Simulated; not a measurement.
# Charge state 0 of F_i (8-fold void) in LiF (Fm-3m), part 3 of 3

One charge state (0) of a self-interstitial in LiF (Fm-3m), run in a cell of 54 host atoms with 1 F put in.

Plane-wave PAW DFT, PBEsol; relaxation and single points of a defect supercell.

So far. Step 3 (Single point): Under PBEsol at the first k-point of a 2×2×2 shifted mesh, the highest filled state is spin up, spread over 4 of 55 atoms, and the lowest empty one, 1.09 eV above it, is spin down, spread over 4 of 55 atoms.

**4. A twin run**

Level of this step: plane-wave PAW DFT, PBEsol; relaxation of a defect supercell at fixed charge, one choice changed; PAW set soft_1.

The first relaxation is repeated from another random start, with a change in its input.

Contents of q0_M1.try0/input.yaml:

```yaml
crystal:
  lattice:
    - [0.0, 2.00329385, 2.00329385]
    - [2.00329385, 0.0, 2.00329385]
    - [2.00329385, 2.00329385, 0.0]
  atoms:
    - { symbol: Li, position: [0.0, 0.0, 0.0] }
    - { symbol: F, position: [0.5, 0.5, 0.5] }
  supercell: [3, 3, 3]
  defects: [{ interstitial: { symbol: F, position: [0.083333, 0.75, 0.75] } }]
basis:
  ecutwfc: 420
  xc_grid: 2
hamiltonian:
  xc: pbesol
  pseudopotentials: { kind: paw, paw: { folder: soft_1 }, xc_functional: pbe }
kpoints:
  mp_grid: { grid: [1, 1, 1], shift: [0.25, 0.25, 0.25] }
magnetization:
  spin_polarized: true
  initial_magnetization: 1
  spin_locking: { lock_magnetization: hard }
scf:
  occupations: { method: fixed }
  max_iter: 80
output:
  forces: true
  charged_corrections:
    epsilon: 2.09
    static_epsilon: 9.46
    defect_position: [0.083333, 0.75, 0.75]
relax:
  f_tol: 0.02
  max_steps: 40
  random_displacement: { amplitude: 0.15, seed: 1009 }
```

Started as:

```bash
> dft run input.yaml --threads 4 --pin off --max-ram 7536MiB --backend cpu --events-out ev --progress --plain --runs-dir out
```

Numbers of over 12 decimals in the logs are rounded to 6 here.

The log of the run:

```text
[...]
Crystal: 55 atoms, lattice volume = 434.138 Å³
Basis set: ecut = 420 eV, 8441 PW (Γ), exchange–correlation on 120×120×120 points (8 copies of the dense FFT grid, shifted against one another)
Bands: 194, of which v1, the nominal top of the filled ones, is band 139 counted from 1 (138 counted from 0)
Symmetry: 1 space group operations
k-points: 1
[...]
Starting moments: Σ|m| = 1 μB on 55 of 55 sites
[...]
SCF iter   1: F=—  HF=-27963.241621 eV  |F-HF|=—  |Δ(HF+E_count)|=         —  Δρ=4.17e-2 (↑3.15e-2 ↓4.17e-2)  dr2=1.18e1  dr2_m=1.06e0  M=1.000 μB ∫|m|=1.046 μB  β_m=0.30  ethr=3.10e-3  ⟨swp⟩=4.0  Hψ=1210  notcnv=0  defer=96
[...]
SCF iter   9: F=-27964.686400 eV  HF=-27964.686400 eV  |F-HF|=3.40e-8  |Δ(HF+E_count)|=   8.53e-8  Δρ=1.82e-5 (↑1.23e-5 ↓1.82e-5)  dr2=2.57e-6  dr2_m=1.53e-7  M=1.000 μB ∫|m|=1.074 μB  ethr=3.61e-9  ⟨swp⟩=3.0  Hψ=896  notcnv=0
SCF 1 converged in 9 iterations: F = -27964.686400 eV  dr2 = 2.57e-6
[...]
relax step   1: F+E_penalty+E_count = -27964.68639970 eV  Δ(F+E_penalty+E_count) = +0.000e0 eV  max|allowed force component| = 5.850e0 eV/Å  Δτ_max = 0.0000 Å  (9 SCF iters, dr2 threshold 1.00e-5 eV, accepted)
[...]
relax step   2: F+E_penalty+E_count = -27969.23187478 eV  Δ(F+E_penalty+E_count) = -4.545e0 eV  max|allowed force component| = 2.476e0 eV/Å  Δτ_max = 0.1900 Å  (7 SCF iters, dr2 threshold 1.00e-4 eV, accepted)
[...]
relax step   5: F+E_penalty+E_count = -27972.39388092 eV  Δ(F+E_penalty+E_count) = -3.384e-1 eV  max|allowed force component| = 2.714e-1 eV/Å  Δτ_max = 0.1952 Å  (7 SCF iters, dr2 threshold 4.61e-5 eV, accepted)
[...]
relax step  10: F+E_penalty+E_count = -27972.68153557 eV  Δ(F+E_penalty+E_count) = -3.423e-2 eV  max|allowed force component| = 2.250e-2 eV/Å  Δτ_max = 0.0714 Å  (6 SCF iters, dr2 threshold 4.13e-5 eV, accepted)
[...]
relax step  12: F+E_penalty+E_count = -27972.68214107 eV  Δ(F+E_penalty+E_count) = -6.008e-4 eV  max|allowed force component| = 3.992e-3 eV/Å  Δτ_max = 0.0086 Å  (7 SCF iters, accepted)
NSCF: frozen V_eff on 1 k-points
[...]
SCF converged after 7 iterations
[...]
Magnetization: 1.0000 μB (139.0000 up, 138.0000 down)
Absolute magnetization: 1.1121 μB (∫|ρ↑−ρ↓|, with the PAW one-centre terms)
[...]
Per-site moments (μB) at R_I (Å): [(-4.884182759711512e-6, 0.800413), (0.186858, 0.767231), (-0.000640852, 0.721556), [... 52 left out ...]
Free energy (F): -27972.682141 eV
[...]
Internal energy: -27972.682141 eV  (E = F + TS)
E sigma→0 (E₀):  -27972.682141 eV
Fermi energy:    2.474874 (↑ 2.474874, ↓ 1.428692) eV
[...]
--- Forces (eV/Å), atoms counted from 1 ---
  atom   1  Li    -0.00037327     0.00180345    -0.00128452
  atom   2  F      0.00000830     0.00098913     0.00041378
  [... 2 atoms left out ...]
  atom   5  Li    -0.00202176    -0.00263582     0.00052168
  [... 6 atoms left out ...]
  atom  12  F     -0.00104212    -0.00075145    -0.00055117
  atom  13  Li    -0.00048469    -0.00084579    -0.00160300
  [... 2 atoms left out ...]
  atom  16  F      0.00073343     0.00117573    -0.00399278
  atom  17  Li     0.00060823     0.00077233     0.00029657
  atom  18  F      0.00060291    -0.00079814     0.00072624
  [... 16 atoms left out ...]
  atom  35  Li    -0.00145495    -0.00239870     0.00093252
  [... 12 atoms left out ...]
  atom  48  F     -0.00085597     0.00026608    -0.00019978
  [... 5 atoms left out ...]
  atom  54  F      0.00046355    -0.00018615     0.00118530
  atom  55  F      0.00134147    -0.00307445     0.00355064
  max |Σ_I F_I| component: 1.34e-4 eV/Å
--- Band table (eV) ---
[...]
--- Relaxed structure (12 steps of the walk, 12 accepted, 0 SCFs on fresh bases) ---
  F+E_penalty+E_count = -27972.68214107 eV   max|allowed force component| = 3.992e-3 eV/Å
  atoms:
    - { symbol: Li, position: [-0.002616, -0.005934, 0.000778] }
    - { symbol: F, position: [0.161669, 0.204081, 0.133532] }
    [... 2 atoms left out ...]
    - { symbol: Li, position: [0.005489, -0.013623, 0.663287] }
    [... 6 atoms left out ...]
    - { symbol: F, position: [0.161740, 0.478833, 0.858856] }
    - { symbol: Li, position: [-0.002572, 0.660868, 0.005333] }
    [... 2 atoms left out ...]
    - { symbol: F, position: [0.161852, 0.961236, 0.376179] }
    - { symbol: Li, position: [-0.029060, 0.651846, 0.685432] }
    - { symbol: F, position: [0.166687, 0.828097, 0.844146] }
    [... 16 atoms left out ...]
    - { symbol: Li, position: [0.352460, 0.652050, 0.685932] }
    [... 12 atoms left out ...]
    - { symbol: F, position: [0.822490, 0.493653, 0.843972] }
    [... 5 atoms left out ...]
    - { symbol: F, position: [0.822314, 0.828178, 0.844009] }
    - { symbol: F, position: [0.161676, 0.735354, 0.602379] }
```

Elapsed: 83 s, on 4 threads of AMD EPYC 7R13 (Zen 3), shared host; peak memory 1.2 GiB; 5.2 min of CPU time.

The change under test: another random start. Keys that steer the run, such as step limits, occupations and the start, can differ too, as the input shows.

Relaxation path:

```
step  energy less that of the first step (eV)  largest force component (eV/Å)
   1                                   0.0000                          5.8499
   2                                  -4.5455                          2.4755
   3                                  -6.7329                          0.8674
   4                                  -7.3691                          0.6128
   5                                  -7.7075                          0.2714
   6                                  -7.8013                          0.1120
   7                                  -7.8281                          0.2159
   8                                  -7.9193                          0.1576
   9                                  -7.9609                          0.2783
  10                                  -7.9951                          0.0225
  11                                  -7.9951                          0.0234
  12                                  -7.9957                          0.0040
```

The atoms that moved most (Å, from the sites as typed, ahead of the random displacement, the mean shift of all atoms taken out):

```
atom      dx      dy      dz  length
 F55  -0.983  -0.409   0.409   1.140
 F16   0.017  -0.766   0.766   1.083
  F2   0.018  -0.222   0.221   0.314
Li21   0.023   0.197   0.223   0.298
 Li3   0.016  -0.223  -0.196   0.298
Li35   0.020   0.238   0.053   0.245
Li17   0.016  -0.054  -0.237   0.244
 F12   0.018   0.131  -0.131   0.186
```

With the change (another random start) the relaxation ends 0.000 eV below the first, level with it.

From the caveats of place-levels on the PBEsol run of this state at a 2×2×2 shifted mesh, each cut to its opening words:

- charge 0 (1 μB): its alignment at atomic sites does not stand: no potential alignment: what the cell's atoms and the host's sites leave over but for strayed atoms and the sites [...]
- charge 0 (1 μB): its displacements don't fall off away from the defect: farther atoms stand 0.046 Å off the host's places

The relaxation ends 145 meV an atom lower than the displaced start, with a largest force component of 0.0040 eV/Å.

**5. Outcome**

```
charge                                                                 : 0
total moment                                                           : 1.00 μB, locked in the input
energy gained in the first finished relaxation of this state as set up : 7.00 eV, from the start as set up
largest displacement from the places given at the start                : 1.14 Å
neighbours of F55                                                      : Li 1.77, Li 1.77, F 1.92, Li 2.04, Li 2.04, F 2.18 Å
highest filled state at the first k-point                              : spin up, spread over 4 of 55 atoms
lowest empty state at the first k-point                                : 1.09 eV above it, spin down, spread over 4 of 55 atoms
largest moment in an atom's sphere                                     : 0.38 μB on F54
```

At charge 0 the cell relaxes by 7.00 eV from its start (a figure that depends in part on that start) in its first finished relaxation; after the last one (PBEsol) atoms stand up to 1.14 Å from the places given at the start; at the first k-point the highest filled state is spread over 4 of 55 atoms and the lowest empty one lies 1.09 eV above it. place-levels (PBEsol) holds charge 0 at 1 μB, and puts (+1/0) at 0.60 eV and (0/−1) at 2.54 eV above the valence top, with a gap of 9.06 eV. The energy fell by 6.995 eV from the randomly displaced start; against the sites as typed, F55 ends farthest off, by 1.14 Å, once the mean shift is taken out. F55 ends 1.14 Å from where it was put, so the defect's name tells the start alone. With the change (another random start) the relaxation ends 0.000 eV below the first, level with it. What this leaves open: the images are only 8.5 Å apart; PBEsol makes the gap too small and tends to spread out bound carriers; force components of up to 0.35 eV/Å remain in a run at the final settings.

[Logs are printed without paths, hosts, clocks, repeated set-up lines and the standing remarks that a program may print on its own settings, such as how far it seeks lower states.]

[Hosts, paths, dates, database ids (printed as entryN), source tags and the programs' standing remarks are cut or masked in the printed files.]

[A defect's name tells the site on which it was built; relaxed atoms can leave that site.]

[For some hosts the program warned that the k-mesh of the response run may be too coarse for force constants and the static dielectric constant; such warnings are not shown here.]
